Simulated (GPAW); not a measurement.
Planning a run of GPAW 26.7.0 on AlH3 (R-3c). The input:

```python
import json
import numpy as np
from gpaw.mpi import world
from gpaw.response.g0w0 import G0W0

gw = G0W0('full.gpw',
    filename='gw',
    kpts=[0, 4],
    bands=(4, 8),
    ecut=130.0,
    integrate_gamma='WS',
    ppa=True,
    ecut_extrapolation=True)
gw.calculate()
res = {mode: {k: v for k, v in r.items() if k != 'sigma_eskwn'}
       for mode, r in gw.all_results.items()}

if world.rank == 0:
    with open('result.json', 'w') as f:
        json.dump(res, f, default=lambda x: x.tolist())
```

```sh
mpirun -n 4 gpaw python run.py
```

The stored states that it reads are on a 4×4×4 mesh. It takes space group R-3c (No. 167, trigonal). Conventional cell: a = 4.449 Å, b = 4.449 Å, c = 11.804 Å, α = 90.00°, β = 90.00°, γ = 120.00°. Al has 6 H at 1.72 Å nearest. Nearest to H lie 2 Al at 1.72 Å. Farther neighbours are not listed.

Q: Estimate wall time and host memory on 4 MPI ranks of Arm Neoverse V1, shared host.

It took 4.5 min; on shared hardware allow 2.2 min to 8.9 min. Peak host memory was 1.4 GiB.

The screening grows as filled bands × empty bands × pairs of k points, times the square of the screening basis for the matrix.

[Paths, hosts, dates, memory and timing lines, banners, echoed tables and standing remarks are left out of the program output.]

[Logs are printed without paths, hosts, clocks, repeated set-up lines and the standing remarks that a program may print on its own settings, such as how far it seeks lower states.]

[Runs of the session that timed out or met a known fault of the program may be left out.]

[Hosts, paths, dates, database ids (printed as entryN), source tags and the programs' standing remarks are cut or masked in the printed files.]
